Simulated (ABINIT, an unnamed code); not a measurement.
# A GW chain in ABINIT: Mg2Si (Fm-3m)

Aim: the G0W0 gap of Mg2Si (Fm-3m) on PBE, step by step.

Main program and level: ABINIT 10.8.3; PBE and many-body steps on it, plane waves.

Most raw output is cut from this account.

## Step 1: Starting point

Symmetry: Fm-3m, No. 225, cubic system. The conventional cell has a = 6.350 Å, b = 6.350 Å, c = 6.350 Å, α = 90.00°, β = 90.00°, γ = 90.00°. Nearest to Mg lie 4 Si at 2.75 Å. Nearest to Si lie 8 Mg at 2.75 Å. Farther neighbours are not listed.

The cell and positions come from the Crystallography Open Database and are kept as given unless a step says otherwise.

## Step 2: Ground state

This step: ABINIT 10.8.3; DFT, PBE, plane waves, norm-conserving pseudopotentials.

The ground-state density comes first.

run.abi reads:

```
acell 3*1.0 Angstrom
rprim 
  -0.000000000000 3.175000000000 3.175000000000
  3.175000000000 -0.000000000000 3.175000000000
  3.175000000000 3.175000000000 -0.000000000000
ntypat 2
znucl 12 14
natom 3
typat 1 1 2
xred 
  0.250000000000 0.250000000000 0.250000000000
  0.750000000000 0.750000000000 0.750000000000
  0.000000000000 0.000000000000 0.000000000000
pp_dirpath "pseudos"
pseudos "Mg.upf, Si.upf"
ecut 38
ngkpt 6 6 6
nshiftk 1
shiftk 0 0 0
kptopt 1
chksymbreak 0
nband 17
occopt 1
tolvrs 1e-10
nstep 60
prtwf 0
optforces 0
optstress 0
indata_prefix "in"
outdata_prefix "out"
tmpdata_prefix "tmp"
```

The run is started by

```console
$ OMP_NUM_THREADS=1 mpirun -n 4 abinit run.abi > log
```

It took 12 s on 4 MPI ranks of Arm Neoverse V1, shared host; peak memory 0.35 GiB; 46 s of CPU time.

This step gave:

```
total energy               : -3348.0909 eV
gap                        : 0.2027 eV
k of the valence top       : 0, 0, 0
k of the conduction bottom : 0.5, 0.5, 0
least direct gap           : 1.861 eV
```

The gap is indirect, with the least direct gap 1.66 eV higher.

## Step 3: Bands along the symmetry lines

Levels along a band path, at the cheap level, show where the edges lie and whether the meshes to come will hold them.

run.abi reads:

```
acell 3*1.0 Angstrom
rprim 
  -0.000000000000 3.175000000000 3.175000000000
  3.175000000000 -0.000000000000 3.175000000000
  3.175000000000 3.175000000000 -0.000000000000
ntypat 2
znucl 12 14
natom 3
typat 1 1 2
xred 
  0.250000000000 0.250000000000 0.250000000000
  0.750000000000 0.750000000000 0.750000000000
  0.000000000000 0.000000000000 0.000000000000
pp_dirpath "pseudos"
pseudos "Mg.upf, Si.upf"
ecut 38
iscf -2
irdden 1
kptopt 0
nkpt 50
kpt 
  0.00000000 0.00000000 0.00000000
  0.06250000 0.00000000 0.06250000
  0.12500000 0.00000000 0.12500000
  0.18750000 0.00000000 0.18750000
  0.25000000 0.00000000 0.25000000
  0.31250000 0.00000000 0.31250000
  0.37500000 0.00000000 0.37500000
  0.43750000 0.00000000 0.43750000
  0.50000000 0.00000000 0.50000000
  0.51562500 0.03125000 0.51562500
  0.53125000 0.06250000 0.53125000
  0.54687500 0.09375000 0.54687500
  0.56250000 0.12500000 0.56250000
  0.57812500 0.15625000 0.57812500
  0.59375000 0.18750000 0.59375000
  0.60937500 0.21875000 0.60937500
  0.62500000 0.25000000 0.62500000
  0.37500000 0.37500000 0.75000000
  0.32812500 0.32812500 0.65625000
  0.28125000 0.28125000 0.56250000
  0.23437500 0.23437500 0.46875000
  0.18750000 0.18750000 0.37500000
  0.14062500 0.14062500 0.28125000
  0.09375000 0.09375000 0.18750000
  0.04687500 0.04687500 0.09375000
  0.00000000 0.00000000 0.00000000
  0.06250000 0.06250000 0.06250000
  0.12500000 0.12500000 0.12500000
  0.18750000 0.18750000 0.18750000
  0.25000000 0.25000000 0.25000000
  0.31250000 0.31250000 0.31250000
  0.37500000 0.37500000 0.37500000
  0.43750000 0.43750000 0.43750000
  0.50000000 0.50000000 0.50000000
  0.50000000 0.46875000 0.53125000
  0.50000000 0.43750000 0.56250000
  0.50000000 0.40625000 0.59375000
  0.50000000 0.37500000 0.62500000
  0.50000000 0.34375000 0.65625000
  0.50000000 0.31250000 0.68750000
  0.50000000 0.28125000 0.71875000
  0.50000000 0.25000000 0.75000000
  0.50000000 0.21875000 0.71875000
  0.50000000 0.18750000 0.68750000
  0.50000000 0.15625000 0.65625000
  0.50000000 0.12500000 0.62500000
  0.50000000 0.09375000 0.59375000
  0.50000000 0.06250000 0.56250000
  0.50000000 0.03125000 0.53125000
  0.50000000 0.00000000 0.50000000
istwfk *1
nband 19
nbdbuf 2
tolwfr 1e-08
nstep 40
prtwf 0
prtvol 0
indata_prefix "in"
outdata_prefix "out"
tmpdata_prefix "tmp"
```

It took 19 s on 4 MPI ranks; peak memory 0.33 GiB.

Numbers from this step:

```yaml
gap: 0.2027 eV
k_of_the_valence_top: 0, 0, 0
k_of_the_conduction_bottom: 0.5, 0, 0.5
least_direct_gap: 1.861 eV
```

The gap is 0.203 eV, as in the run before at this level.

Electronic bands along the path, in eV, zero at the top of the highest filled band:

```tsv
point	band 9	band 10	band 11	band 12	band 13	band 14	band 15	band 16
Γ	-9.12	0.00	0.00	0.00	1.86	2.56	2.56	2.56
halfway	-8.39	-2.42	-1.26	-1.26	1.22	1.79	4.80	4.80
X	-7.13	-4.44	-1.95	-1.95	0.20	0.41	7.94	7.94
halfway	-7.12	-4.33	-2.60	-1.87	0.39	1.26	7.04	7.29
U	-7.15	-4.01	-3.44	-1.63	0.70	2.98	5.86	6.08
jump to K	-7.15	-4.01	-3.44	-1.63	0.70	2.98	5.86	6.08
halfway	-8.32	-2.90	-1.97	-0.39	2.37	3.38	3.46	3.79
Γ	-9.12	0.00	0.00	0.00	1.86	2.56	2.56	2.56
halfway	-8.58	-2.79	-0.43	-0.43	1.65	3.02	3.02	4.82
L	-7.69	-4.76	-0.70	-0.70	1.25	2.55	2.55	5.01
halfway	-7.43	-4.38	-2.49	-1.47	2.16	2.40	4.51	5.07
W	-7.08	-3.60	-3.60	-2.66	2.67	3.57	3.57	3.90
halfway	-7.11	-4.23	-2.66	-2.37	1.17	1.50	5.87	6.01
X	-7.13	-4.44	-1.95	-1.95	0.20	0.41	7.94	7.94
```

## Step 4: Empty states on the mesh, 4×4×4 mesh, 193 bands

The sums over transitions need many empty states on a uniform mesh; this step solves for them.

run.abi reads:

```
acell 3*1.0 Angstrom
rprim 
  -0.000000000000 3.175000000000 3.175000000000
  3.175000000000 -0.000000000000 3.175000000000
  3.175000000000 3.175000000000 -0.000000000000
ntypat 2
znucl 12 14
natom 3
typat 1 1 2
xred 
  0.250000000000 0.250000000000 0.250000000000
  0.750000000000 0.750000000000 0.750000000000
  0.000000000000 0.000000000000 0.000000000000
pp_dirpath "pseudos"
pseudos "Mg.upf, Si.upf"
ecut 38
ngkpt 4 4 4
nshiftk 1
shiftk 0 0 0
kptopt 1
chksymbreak 0
irdden 1
istwfk *1
nband 193
prtvol 0
optdriver 6
gwr_task "HDIAGO"
paral_kgb 0
occopt 1
indata_prefix "in"
outdata_prefix "out"
tmpdata_prefix "tmp"
```

It took 2.9 min on 4 MPI ranks; peak memory 5.3 GiB; 12 min of CPU time.

This step gave:

* gap: 0.2028 eV
* k of the valence top: 0, 0, 0
* k of the conduction bottom: 0.5, 0.5, 0
* least direct gap: 1.861 eV
* k points computed: 8
* lowest point of the top converged band, above the valence top: 101.1832 eV

On this mesh the gap is 0.203 eV.

## Step 5: Screening, 4×4×4 mesh, 185 bands, screening to 179.6 eV

The RPA dielectric matrix is built and inverted for each q.

This step: RPA screening on PBE, plane waves, norm-conserving pseudopotentials.

run.abi: that of step 4 with these lines changed.

```diff
@@ -21,10 +21,11 @@
 chksymbreak 0
-irdden 1
 istwfk *1
-nband 193
-prtvol 0
-optdriver 6
-gwr_task "HDIAGO"
-paral_kgb 0
 occopt 1
+irdwfk 1
+optdriver 3
+nband 185
+ecuteps 6.6
+inclvkb 2
+awtr 1
+symchi 1
 indata_prefix "in"
```

Run time: 1.8 min. Hardware: 4 MPI ranks; peak memory 1.9 GiB.

Numbers from this step:

- ε∞ with local fields, on this mesh, along the program's q direction: 27.72
- the same without local fields: 31.60
- plasma frequency: 22.74 eV
- plane waves in the screening matrix: 339

Local fields lower ε∞ by 12 %.

## Step 6: Self-energy, 4×4×4 mesh, 185 bands, screening to 179.6 eV

The self-energy is evaluated for the states that the input lists, and the levels follow from it, in one-shot runs by the linearised quasiparticle equation.

This step: G0W0 on PBE, plane waves, norm-conserving pseudopotentials.

run.abi: that of step 5 with these lines changed.

```diff
@@ -24,8 +24,17 @@
 irdwfk 1
-optdriver 3
+optdriver 4
 nband 185
+gwcalctyp 0
+ecutsigx 38
+symsigma 1
+nkptgw 2
+kptgw 
+  0.0000000000 0.0000000000 0.0000000000
+  0.5000000000 0.5000000000 0.0000000000
+bdgw 
+  10 16
+  11 14
 ecuteps 6.6
-inclvkb 2
-awtr 1
-symchi 1
+irdscr 1
+ppmodel 1
 indata_prefix "in"
```

Run time: 33 s. Hardware: 4 MPI ranks; peak memory 1.9 GiB.

Numbers from this step:

- G0W0 gap on the points computed: 0.6360 eV
- starting gap on the mesh: 0.2028 eV
- k of the valence top: 0, 0, 0
- k of the conduction bottom: 0.5, 0.5, 0
- Z at the valence top: 0.754
- Z at the conduction bottom: 0.777
- least direct G0W0 gap on the computed points: 2.341 eV

The gap on the mesh goes from 0.20 eV to 0.64 eV, a correction of +0.43 eV.

Limits: finite bands, cutoff and mesh; coarse k mesh. v1 is the top filled band, c1 the lowest empty one. The levels before and after the correction (eV, zero at the valence-band top of each column):

```tsv
	conduction bottom	valence top
Kohn-Sham	0.20	0.00
G0W0	0.64	0.00
```

```tsv
	level	energy (eV)
Kohn-Sham	Γ v3-v1	0.000
Kohn-Sham	Γ c1	1.861
Kohn-Sham	Γ c2-c4	2.564
Kohn-Sham	(0.5 0.5 0) v2-v1	-1.947
Kohn-Sham	(0.5 0.5 0) c1	0.203
Kohn-Sham	(0.5 0.5 0) c2	0.407
G0W0	Γ v3-v1	0.000
G0W0	Γ c1	2.341
G0W0	Γ c2-c4	3.257
G0W0	(0.5 0.5 0) v2-v1	-1.937
G0W0	(0.5 0.5 0) c1	0.636
G0W0	(0.5 0.5 0) c2	1.005
```

## Step 7: Where the time went

Times are wall times on 4 MPI ranks of Arm Neoverse V1, shared host, good to a factor of about two.

```tsv
step	time	share	memory (GiB)
ground state	12 s	3 %	0.35
bands along the symmetry lines	19 s	5 %	0.33
empty states on the mesh	2.9 min	51 %	5.3
screening	1.8 min	31 %	1.9
self-energy	33 s	9 %	1.9
```

## Step 8: Outcome

| Property | Result |
| --- | --- |
| PBE gap | 0.20 eV, indirect |
| G0W0 gap on the mesh | 0.64 eV |
| GW settings | 4×4×4 mesh, 185 bands, screening to 179.6 eV, Godby-Needs plasmon pole |
| known limits | not at the basis limit; mesh may overstate the screening; coarse k mesh |

**Reading.** G0W0 moves the gap on the mesh from 0.20 eV to 0.64 eV (+0.43 eV), with Z of 0.75 and 0.78 at the edges. Local fields lower the RPA ε∞ on this mesh from 31.60 to 27.72. Only 2 of the mesh's irreducible points were corrected, so a valley elsewhere could overtake. The dearest step here is «empty states on the mesh». Bands and cutoff are finite, so the gap is not at the basis limit. The miss can reach some tenths of an eV and take either sign; the mesh is an error of its own. In the G0W0 run levels were corrected at 2 k points alone, so a gap called «on the mesh» is the least over those, and an edge elsewhere would be missed. The 4×4×4 mesh is coarse for this cell, which bears on the long-range parts of exchange and screening. The RPA ε∞ on this mesh reaches over 25; with a narrow direct gap a coarse mesh can overstate it, and the correction is then too small.

[Paths, hosts, dates, memory and timing lines, banners, echoed tables and standing remarks are left out of the program output.]

[Logs are printed without paths, hosts, clocks, repeated set-up lines and the standing remarks that a program may print on its own settings, such as how far it seeks lower states.]

[Runs of the session that timed out or met a known fault of the program may be left out.]

[Hosts, paths, dates, database ids (printed as entryN), source tags and the programs' standing remarks are cut or masked in the printed files.]

[G0W0 gaps are taken among the corrected bands and points alone; a level outside them can change the order at an edge.]

[Where the unnamed code stands beside ABINIT at settings called matched, ABINIT's density can come from a denser mesh and the files from another edition; pairs whose starting gaps differed by over 0.03 eV were left out, so agreement reads better than it is.]
